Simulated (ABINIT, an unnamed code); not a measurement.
Planning a run of ABINIT 10.8.3 on MgTe (Fm-3m). The input:

```
acell 3*1.0 Angstrom
rprim 
  -0.000000000000 2.972395220000 2.972395220000
  2.972395220000 -0.000000000000 2.972395220000
  2.972395220000 2.972395220000 -0.000000000000
ntypat 2
znucl 12 52
natom 2
typat 1 2
xred 
  0.000000000000 0.000000000000 0.000000000000
  0.500000000000 0.500000000000 0.500000000000
pp_dirpath "pseudos"
pseudos "Mg.upf, Te.upf"
ecut 38
ngkpt 6 6 6
nshiftk 1
shiftk 0 0 0
kptopt 1
chksymbreak 0
iscf -2
irdden 1
istwfk *1
nband 82
nbdbuf 6
tolwfr 1e-09
nstep 60
prtvol 0
indata_prefix "in"
outdata_prefix "out"
tmpdata_prefix "tmp"
```

```sh
OMP_NUM_THREADS=1 mpirun -n 4 abinit run.abi > log
```

**Question.** Estimate wall time and host memory on 4 MPI ranks of Intel Xeon Platinum 8488C (Sapphire Rapids), shared host.

It took 31 s; on shared hardware allow 15 s to 62 s. Peak host memory was 0.39 GiB.

[Paths, hosts, dates, memory and timing lines, banners, echoed tables and standing remarks are left out of the program output.]

[Logs are printed without paths, hosts, clocks, repeated set-up lines and the standing remarks that a program may print on its own settings, such as how far it seeks lower states.]

[Runs of the session that timed out or met a known fault of the program may be left out.]

[Hosts, paths, dates, database ids (printed as entryN), source tags and the programs' standing remarks are cut or masked in the printed files.]

[G0W0 gaps are taken among the corrected bands and points alone; a level outside them can change the order at an edge.]

[Where the unnamed code stands beside ABINIT at settings called matched, ABINIT's density can come from a denser mesh and the files from another edition; pairs whose starting gaps differed by over 0.03 eV were left out, so agreement reads better than it is.]
